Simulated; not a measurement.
# Collinear magnetic orders of GaFe3

A self-consistent run ends on one state, which hangs on the start. Several orders of GaFe3 are therefore started and their energies compared.

Main program and level: unnamed code; PBEsol; plane-wave spin-polarised DFT, collinear, default PAW files, self-consistent single point.

### 1. The starting structure

Symmetry: P6_3/mmc, No. 194, hexagonal system. Conventional cell: a = 5.164 Å, b = 5.164 Å, c = 4.218 Å, α = 90.00°, β = 90.00°, γ = 120.00°. Nearest to Ga lie 12 Fe at 2.58 to 2.62 Å. Nearest to Fe lie 8 Fe at 2.47 to 2.69 Å and 4 Ga at 2.58 to 2.62 Å. Farther neighbours are not listed.

### 2. Run 1 (ferro ++++++)

The first start has every moment pointing the same way.

File input.yaml:

```yaml
crystal:
  lattice:
    - [5.1636928254, 0.0, 0.0]
    - [-2.5818464127, 4.4718891642, 0.0]
    - [0.0, 0.0, 4.21834133]
  atoms:
    - { symbol: Ga, position: [0.33333333, 0.66666667, 0.75] }
    - { symbol: Ga, position: [0.66666667, 0.33333333, 0.25] }
    - { symbol: Fe, position: [0.8402868, 0.1597132, 0.75], spin: 2.8 }
    - { symbol: Fe, position: [0.8402868, 0.68057361, 0.75], spin: 2.8 }
    - { symbol: Fe, position: [0.31942639, 0.1597132, 0.75], spin: 2.8 }
    - { symbol: Fe, position: [0.1597132, 0.8402868, 0.25], spin: 2.8 }
    - { symbol: Fe, position: [0.1597132, 0.31942639, 0.25], spin: 2.8 }
    - { symbol: Fe, position: [0.68057361, 0.8402868, 0.25], spin: 2.8 }
magnetization:
  spin_polarized: true
kpoints:
  mp_grid: { grid: [8, 8, 8] }
hamiltonian:
  xc: pbesol
scf:
  occupations: { method: fermi_dirac, width: 0.1 }
  lower_state_search: "off"
checkpoint:
  write: ground.run
  compress: false
  write_wavefunctions: false
  write_every: 100000
```

Launch:

```console
$ dft run input.yaml --threads 4 --pin off --max-ram 8192MiB --backend cpu --events-out ev --progress --plain --runs-dir out
```

Numbers of over 12 decimals in the logs are rounded to 6 here.

What it wrote:

```text
Engine: dft, aarch64-unknown-linux-gnu
Pseudopotentials: kind: paw
Pseudopotential: Ga, paw, valence charge 13, recommended cutoff 420 eV (normal), Ga.paw
Pseudopotential: Fe, paw, valence charge 16, recommended cutoff 420 eV (normal), Fe.paw
Functional definition: PBEsol
  exchange = pbesol_x
  correlation = pbesol_c
Crystal: 8 atoms, lattice volume = 97.408 Å³
Basis set: ecut = 420 eV, 1881 PW (Γ)
Bands: 84, of which v1, the nominal top of the filled ones, is band 61 counted from 1 (60 counted from 0)
Symmetry: 24 space group operations
Space group: P63/mmc (ITA 194), of the structure as read, at distance tolerance 4.6e-5 Å
Magnetic group: BNS 194.263 (UNI 1493), of the structure as read, at distance tolerance 4.6e-5 Å
k-points: 50 of 512
Non-local potential: Ga, projectors of the file, l = 0: 2, l = 1: 2, l = 2: 3, l = 3: 1
Non-local potential: Fe, projectors of the file, l = 0: 3, l = 1: 2, l = 2: 3, l = 3: 1
PAW form: soft (Blöchl's): semilocal exchange-correlation on the pseudo side does not see the compensation charge
PAW frozen core: Ga, regenerated for the run's functional, and the local potential with it (the file was generated under x = pbe(κ = 0.804, μ = 0.219515), c = pbe(β = 0.066725))
PAW frozen core: Fe, regenerated for the run's functional, and the local potential with it (the file was generated under x = pbe(κ = 0.804, μ = 0.219515), c = pbe(β = 0.066725))
PAW one-centre angular grid: Ga, 590 points (default); XC on 64 Gauss nodes
PAW one-centre angular grid: Fe, 590 points (default); XC on 64 Gauss nodes
Initial density: superposition of atomic densities (chi_scale 0.1, normalization cell)
Starting moments: Σ|m| = 16.8 μB on 6 of 8 sites
Initial wavefunctions: pseudopotential atomic-orbital guess
Functional: x = pbesol(κ = 0.804, μ = 0.123457), c = pbesol(β = 0.046)
SCF iter   1: F=—  HF=-34180.770798 eV  |F-HF|=—  |Δ(HF+E_count)|=         —  Δρ=4.23e-2 (↑4.23e-2 ↓3.71e-2)  dr2=3.81e0  dr2_m=8.81e-1  M=13.679 μB ∫|m|=14.199 μB  β_m=0.30  ethr=3.10e-3  ⟨swp⟩=5.2  Hψ=26641  notcnv=0  defer=136
preconditioner: auto → Kerker (q_TF=auto, 2.833 Å⁻¹)  [metal: Δε(μ)=0.001 eV  Ē_g=10.687 eV  σ=0.100 eV  W_gap=0.00  n_scr=32 (ndim 8)  ℏωp=32.4 eV  f_vac=0.000  D(μ)=4.69/eV (n_scr^D=44)]
spin=Collinear: Kerker preconditioning applied to the charge; magnetization (m = ρ↑ − ρ↓) channel mixes plain (no charge-response kernel on spin).
SCF iter   2: F=—  HF=-34180.703758 eV  |F-HF|=—  |Δ(HF+E_count)|=   6.70e-2  Δρ=3.15e-2 (↑3.15e-2 ↓2.77e-2)  dr2=2.29e0  dr2_m=4.72e-1  M=13.545 μB ∫|m|=14.185 μB  β_m=0.30  ethr=3.10e-3  ⟨swp⟩=2.0  Hψ=10870  notcnv=0  defer=743
SCF iter   3: F=—  HF=-34180.253927 eV  |F-HF|=—  |Δ(HF+E_count)|=   4.50e-1  Δρ=1.77e-2 (↑1.48e-2 ↓1.77e-2)  dr2=1.40e-1  dr2_m=2.13e-1  M=13.507 μB ∫|m|=14.238 μB  β_m=0.30  ethr=1.88e-3  ⟨swp⟩=2.3  Hψ=12988  notcnv=0  defer=750
SCF iter   4: F=—  HF=-34180.335684 eV  |F-HF|=—  |Δ(HF+E_count)|=   8.18e-2  Δρ=1.30e-2 (↑1.11e-2 ↓1.30e-2)  dr2=3.47e-2  dr2_m=1.20e-1  M=13.430 μB ∫|m|=14.231 μB  β_m=0.30  ethr=1.15e-4  ⟨swp⟩=2.1  Hψ=14851  notcnv=0  defer=734
SCF iter   5: F=—  HF=-34180.402521 eV  |F-HF|=—  |Δ(HF+E_count)|=   6.68e-2  Δρ=9.47e-3 (↑8.47e-3 ↓9.47e-3)  dr2=5.99e-3  dr2_m=6.85e-2  M=13.372 μB ∫|m|=14.226 μB  β_m=0.30  ethr=2.84e-5  ⟨swp⟩=2.0  Hψ=12027  notcnv=0  defer=734
SCF iter   6: F=—  HF=-34180.439735 eV  |F-HF|=—  |Δ(HF+E_count)|=   3.72e-2  Δρ=6.91e-3 (↑6.91e-3 ↓6.55e-3)  dr2=7.28e-4  dr2_m=4.01e-2  M=13.321 μB ∫|m|=14.216 μB  β_m=0.30  ethr=4.91e-6  ⟨swp⟩=2.1  Hψ=12369  notcnv=0  defer=734
SCF iter   7: F=—  HF=-34180.463007 eV  |F-HF|=—  |Δ(HF+E_count)|=   2.33e-2  Δρ=5.23e-3 (↑5.23e-3 ↓5.08e-3)  dr2=3.94e-4  dr2_m=2.36e-2  M=13.280 μB ∫|m|=14.207 μB  β_m=0.30  ethr=5.97e-7  ⟨swp⟩=2.2  Hψ=14086  notcnv=0  defer=734
Mixer restart at iter 7: flushing history
spin-set hold released at iteration 7 (site moments contracting): the magnetisation degrees of freedom join the quasi-Newton model from the next iteration; the mixer history was flushed
SCF iter   8: F=—  HF=-34180.475883 eV  |F-HF|=—  |Δ(HF+E_count)|=   1.29e-2  Δρ=4.03e-3 (↑4.03e-3 ↓3.92e-3)  dr2=3.00e-4  dr2_m=1.40e-2  M=13.249 μB ∫|m|=14.199 μB  β_m=0.65  ethr=3.23e-7  ⟨swp⟩=2.1  Hψ=13830  notcnv=0  defer=734
SCF iter   9: F=—  HF=-34180.492462 eV  |F-HF|=—  |Δ(HF+E_count)|=   1.66e-2  Δρ=4.73e-4 (↑4.73e-4 ↓4.53e-4)  dr2=4.76e-5  dr2_m=1.67e-4  M=13.143 μB ∫|m|=14.163 μB  β_m=0.82  ethr=2.46e-7  ⟨swp⟩=2.8  Hψ=14570  notcnv=0  defer=734
SCF iter  10: F=—  HF=-34180.492588 eV  |F-HF|=—  |Δ(HF+E_count)|=   1.26e-4  Δρ=2.15e-4 (↑1.74e-4 ↓2.15e-4)  dr2=3.02e-5  dr2_m=2.02e-5  M=13.132 μB ∫|m|=14.152 μB  β_m=0.75  ethr=3.90e-8  ⟨swp⟩=3.2  Hψ=13120  notcnv=0  defer=734
SCF iter  11: F=—  HF=-34180.492533 eV  |F-HF|=—  |Δ(HF+E_count)|=   5.55e-5  Δρ=1.00e-4 (↑6.14e-5 ↓1.00e-4)  dr2=6.58e-6  dr2_m=4.47e-6  M=13.128 μB ∫|m|=14.147 μB  β_m=0.86  ethr=2.47e-8  ⟨swp⟩=3.0  Hψ=12088  notcnv=0  defer=734
SCF iter  12: F=—  HF=-34180.492534 eV  |F-HF|=—  |Δ(HF+E_count)|=   1.29e-6  Δρ=6.70e-5 (↑6.70e-5 ↓1.70e-5)  dr2=2.11e-6  dr2_m=1.22e-6  M=13.127 μB ∫|m|=14.144 μB  β_m=0.88  ethr=5.39e-9  ⟨swp⟩=2.0  Hψ=11341  notcnv=0  defer=734
SCF iter  13: F=—  HF=-34180.492535 eV  |F-HF|=—  |Δ(HF+E_count)|=   6.28e-7  Δρ=3.52e-5 (↑3.32e-5 ↓3.52e-5)  dr2=3.11e-6  dr2_m=6.18e-8  M=13.127 μB ∫|m|=14.143 μB  β_m=0.74  ethr=1.73e-9  ⟨swp⟩=2.1  Hψ=13669  notcnv=0  defer=734
SCF iter  14: F=—  HF=-34180.492534 eV  |F-HF|=—  |Δ(HF+E_count)|=   5.96e-7  Δρ=9.29e-6 (↑5.71e-6 ↓9.29e-6)  dr2=1.25e-7  dr2_m=1.29e-8  M=13.127 μB ∫|m|=14.143 μB  β_m=0.87  ethr=1.73e-9  ⟨swp⟩=2.0  Hψ=9911  notcnv=0  defer=734
SCF iter  15: F=-34180.492534 eV  HF=-34180.492534 eV  |F-HF|=2.47e-8  |Δ(HF+E_count)|=   1.13e-8  Δρ=4.08e-6 (↑2.44e-6 ↓4.08e-6)  dr2=2.79e-8  dr2_m=1.59e-9  M=13.127 μB ∫|m|=14.143 μB  ethr=8.20e-11  ⟨swp⟩=3.0  Hψ=16546  notcnv=0
SCF 1 converged in 15 iterations: F = -34180.492534 eV  dr2 = 2.79e-8
  greatest PAW one-centre occupation: 1.002 electrons in one spin orbital (limit 2), on the Fe atom at site 7 (counted from 0), in its partial waves of l = 1
SCF converged after 15 iterations
Magnetization: 13.1265 μB (67.5633 up, 54.4367 down)
Absolute magnetization: 14.1289 μB (∫|ρ↑−ρ↓|, with the PAW one-centre terms)
Spin contamination: 0.2577 ħ² per cell (⟨S²⟩ above its minimum at these occupations)
Per-site moments (μB) at R_I (Å): [(-0.102468, 1.065321), (-0.102468, 1.065321), (2.235518, 1.020578), (2.235518, 1.020578), (2.235518, 1.020578), (2.235518, 1.020578), (2.235518, 1.020578), (2.235518, 1.020578)]
Free energy (F): -34180.492534 eV
Harris-Foulkes:  -34180.492534 eV  (|F-HF|=2.47e-8)
Internal energy: -34180.311937 eV  (E = F + TS)
E sigma→0 (E₀):  -34180.402236 eV
Entropy (-TS):   -0.180597 eV (-22.575 meV/atom)
Fermi energy:    16.852144 eV
--- Per-component energies (eV) ---
  E_band       = -1313.027921
  E_kinetic    = 2338.467863
  E_local      = -16073.708343  (includes V_loc(G=0)·N_el)
  E_nonlocal   = 2175.139074
  E_hartree    = 6941.524095
  E_xc         = -840.738022
  E_vxc        = -1026.111299  (∫ρ·V_xc dr)
  E_paw        = -11910.452962  (= ΣΔE_a)
  E_vpaw       = -2609.845498  (= ΣTr[D̂ρ^β])
  E_aug_tail   = 0.004780  (compensation charges beyond the density's cutoff)
  E_ewald      = -16813.349588
  E_core_change = 2.801166  (= ΣΔE_core)
  E_smearing   = -0.180597  (= −TS)
  E_closure    = -0.000000  (closes the sum)
  Σ components = -34180.492534   (vs F -34180.492534, Δ=0.00e0)
```

Elapsed: 21 s, on 4 threads of Arm Neoverse V1, shared host; peak memory 0.84 GiB.

Site moment by atom:

| atom | site moment (μB) |
| --- | --- |
| Ga1 | -0.10 |
| Ga2 | -0.10 |
| Fe3 | 2.24 |
| Fe4 | 2.24 |
| Fe5 | 2.24 |
| Fe6 | 2.24 |
| Fe7 | 2.24 |
| Fe8 | 2.24 |

The run ends ferromagnetic, with moments up to 2.24 μB.

### 3. Start 2: antiferro ++−−−+

Now an order with opposed moments, at the same cutoff and smearing.

input.yaml, the sections that differ from step 2:

```yaml
crystal:
  lattice:
    - [5.1636928254, 0.0, 0.0]
    - [-2.5818464127, 4.4718891642, 0.0]
    - [0.0, 0.0, 4.21834133]
  atoms:
    - { symbol: Ga, position: [0.33333333, 0.66666667, 0.75] }
    - { symbol: Ga, position: [0.66666667, 0.33333333, 0.25] }
    - { symbol: Fe, position: [0.8402868, 0.1597132, 0.75], spin: 2.8 }
    - { symbol: Fe, position: [0.8402868, 0.68057361, 0.75], spin: 2.8 }
    - { symbol: Fe, position: [0.31942639, 0.1597132, 0.75], spin: -2.8 }
    - { symbol: Fe, position: [0.1597132, 0.8402868, 0.25], spin: -2.8 }
    - { symbol: Fe, position: [0.1597132, 0.31942639, 0.25], spin: -2.8 }
    - { symbol: Fe, position: [0.68057361, 0.8402868, 0.25], spin: 2.8 }
# magnetization, kpoints, hamiltonian, scf, checkpoint: as in step 2
```

What it wrote:

```text
[...]
Crystal: 8 atoms, lattice volume = 97.408 Å³
Basis set: ecut = 420 eV, 1881 PW (Γ)
Bands: 84, of which v1, the nominal top of the filled ones, is band 61 counted from 1 (60 counted from 0)
Symmetry: 4 space group operations
[...]
k-points: 105 of 512 (time reversal used)
[...]
Starting moments: Σ|m| = 16.8 μB on 6 of 8 sites
Starting magnetic order: antiferromagnet; an inversion exchanges its spin sublattices: spin-degenerate at every k-point
[...]
iter 1 solved again at ethr=2.90e-3 eV; its pass at ethr=3.10e-3 eV (dr2=3.53e0 eV) is discarded
[...]
SCF iter  26: F=-34179.466681 eV  HF=-34179.466681 eV  |F-HF|=9.27e-8  |Δ(HF+E_count)|=   4.39e-9  Δρ=6.14e-6 (↑6.14e-6 ↓3.92e-6)  dr2=9.32e-8  dr2_m=3.83e-9  M=0.000 μB ∫|m|=11.831 μB  ethr=8.20e-11  ⟨swp⟩=2.0  Hψ=31110  notcnv=0
SCF 1 converged in 26 iterations: F = -34179.466681 eV  dr2 = 9.32e-8
[...]
SCF converged after 26 iterations
Magnetization: 0.0000 μB (61.0000 up, 61.0000 down)
Absolute magnetization: 11.8362 μB (∫|ρ↑−ρ↓|, with the PAW one-centre terms)
[...]
Per-site moments (μB) at R_I (Å): [(-0.000893136, 1.065321), (0.000892656, 1.065321), (1.886731, 1.020578), (1.886731, 1.020578), (-1.887480, 1.020578), (-1.886715, 1.020578), (-1.886715, 1.020578), (1.887459, 1.020578)]
Free energy (F): -34179.466681 eV
[...]
Internal energy: -34179.118841 eV  (E = F + TS)
E sigma→0 (E₀):  -34179.292761 eV
Entropy (-TS):   -0.347840 eV (-43.480 meV/atom)
Fermi energy:    16.892736 eV
[...]
```

It took 1.9 min on 4 threads; peak memory 1.4 GiB; 7.6 min of CPU time.

Site moment by atom:

```csv
atom,site moment (μB)
Ga1,0.00
Ga2,0.00
Fe3,1.89
Fe4,1.89
Fe5,-1.89
Fe6,-1.89
Fe7,-1.89
Fe8,1.89
```

The run ends antiferromagnetic, with moments up to 1.89 μB, 128 meV an atom above the first run in free energy.

### 4. Start 3: antiferro +++−−−

The density is converged from the given moments; the state reached depends on that start.

input.yaml, the sections that differ from step 3:

```yaml
crystal:
  lattice:
    - [5.1636928254, 0.0, 0.0]
    - [-2.5818464127, 4.4718891642, 0.0]
    - [0.0, 0.0, 4.21834133]
  atoms:
    - { symbol: Ga, position: [0.33333333, 0.66666667, 0.75] }
    - { symbol: Ga, position: [0.66666667, 0.33333333, 0.25] }
    - { symbol: Fe, position: [0.8402868, 0.1597132, 0.75], spin: 2.8 }
    - { symbol: Fe, position: [0.8402868, 0.68057361, 0.75], spin: 2.8 }
    - { symbol: Fe, position: [0.31942639, 0.1597132, 0.75], spin: 2.8 }
    - { symbol: Fe, position: [0.1597132, 0.8402868, 0.25], spin: -2.8 }
    - { symbol: Fe, position: [0.1597132, 0.31942639, 0.25], spin: -2.8 }
    - { symbol: Fe, position: [0.68057361, 0.8402868, 0.25], spin: -2.8 }
# magnetization, kpoints, hamiltonian, scf, checkpoint: as in step 3
```

What it wrote:

```text
[...]
Crystal: 8 atoms, lattice volume = 97.408 Å³
Basis set: ecut = 420 eV, 1881 PW (Γ)
Bands: 84, of which v1, the nominal top of the filled ones, is band 61 counted from 1 (60 counted from 0)
Symmetry: 12 space group operations
[...]
k-points: 50 of 512 (time reversal used)
[...]
Starting moments: Σ|m| = 16.8 μB on 6 of 8 sites
[...]
Per-site moments (μB) at R_I (Å): [(-0.013460, 1.065321), (0.013454, 1.065321), (1.867364, 1.020578), (1.867364, 1.020578), (1.867364, 1.020578), (-1.867227, 1.020578), (-1.867227, 1.020578), (-1.867227, 1.020578)]
Free energy (F): -34179.622131 eV
[...]
Internal energy: -34179.291480 eV  (E = F + TS)
E sigma→0 (E₀):  -34179.456805 eV
Entropy (-TS):   -0.330651 eV (-41.331 meV/atom)
Fermi energy:    16.914082 eV
[...]
[key lines of the parts left out:]
SCF converged after 18 iterations
Magnetization: 0.0004 μB (61.0002 up, 60.9998 down)
```

It took 45 s on 4 threads; peak memory 0.86 GiB.

Site moment by atom:

```csv
atom,site moment (μB)
Ga1,-0.01
Ga2,0.01
Fe3,1.87
Fe4,1.87
Fe5,1.87
Fe6,-1.87
Fe7,-1.87
Fe8,-1.87
```

The run ends antiferromagnetic, with moments up to 1.87 μB, 109 meV an atom above the first run in free energy.

### 5. Start 4: antiferro q=(0,0,1/2) +−+−+−+−+−−+

Wavevectors q are in fractions of the reciprocal vectors of the first cell as typed.

This order needs a doubled cell of 16 atoms.

File input.yaml:

```yaml
crystal:
  lattice:
    - [5.1636928254, 0.0, 0.0]
    - [-2.5818464127, 4.4718891642, 0.0]
    - [0.0, 0.0, 8.43668266]
  atoms:
    - { symbol: Ga, position: [0.33333333, 0.66666667, 0.375] }
    - { symbol: Ga, position: [0.33333333, 0.66666667, 0.875] }
    - { symbol: Ga, position: [0.66666667, 0.33333333, 0.125] }
    - { symbol: Ga, position: [0.66666667, 0.33333333, 0.625] }
    - { symbol: Fe, position: [0.8402868, 0.1597132, 0.375], spin: 2.8 }
    - { symbol: Fe, position: [0.8402868, 0.1597132, 0.875], spin: -2.8 }
    - { symbol: Fe, position: [0.8402868, 0.68057361, 0.375], spin: 2.8 }
    - { symbol: Fe, position: [0.8402868, 0.68057361, 0.875], spin: -2.8 }
    - { symbol: Fe, position: [0.31942639, 0.1597132, 0.375], spin: 2.8 }
    - { symbol: Fe, position: [0.31942639, 0.1597132, 0.875], spin: -2.8 }
    - { symbol: Fe, position: [0.1597132, 0.8402868, 0.125], spin: 2.8 }
    - { symbol: Fe, position: [0.1597132, 0.8402868, 0.625], spin: -2.8 }
    - { symbol: Fe, position: [0.1597132, 0.31942639, 0.125], spin: 2.8 }
    - { symbol: Fe, position: [0.1597132, 0.31942639, 0.625], spin: -2.8 }
    - { symbol: Fe, position: [0.68057361, 0.8402868, 0.125], spin: -2.8 }
    - { symbol: Fe, position: [0.68057361, 0.8402868, 0.625], spin: 2.8 }
magnetization:
  spin_polarized: true
kpoints:
  mp_grid: { grid: [8, 8, 4] }
hamiltonian:
  xc: pbesol
scf:
  occupations: { method: fermi_dirac, width: 0.1 }
  lower_state_search: "off"
checkpoint:
  write: ground.run
  compress: false
  write_wavefunctions: false
  write_every: 100000
```

What it wrote:

```text
[...]
Crystal: 16 atoms, lattice volume = 194.815 Å³
Basis set: ecut = 420 eV, 3791 PW (Γ)
Bands: 167, of which v1, the nominal top of the filled ones, is band 122 counted from 1 (121 counted from 0)
Symmetry: 2 space group operations
[...]
k-points: 78 of 256 (time reversal used)
[...]
Starting moments: Σ|m| = 33.6 μB on 12 of 16 sites
[...]
Free energy (F): -68359.428324 eV
[...]
Internal energy: -68358.791433 eV  (E = F + TS)
E sigma→0 (E₀):  -68359.109879 eV
Entropy (-TS):   -0.636891 eV (-39.806 meV/atom)
Fermi energy:    16.921616 eV
[...]
[key lines of the parts left out:]
SCF converged after 28 iterations
Magnetization: 0.0000 μB (122.0000 up, 122.0000 down)
```

Elapsed: 3.2 min, on 4 threads; peak memory 2.9 GiB.

The run ends antiferromagnetic, with moments up to 2.07 μB, 97.3 meV an atom above the first run in free energy.

(Part 1 of 2 ends here.)

[Logs and program files are shortened in this print: banners, set-up blocks, solver, clock and traceback lines can be left out without a mark of their own.]

[Logs are printed without paths, hosts, clocks, repeated set-up lines and the standing remarks that a program may print on its own settings, such as how far it seeks lower states.]

[Hosts, paths, dates, database ids (printed as entryN), source tags and the programs' standing remarks are cut or masked in the printed files.]

[Where a cell is said to come from a database of computed structures, the database is the Materials Project.]
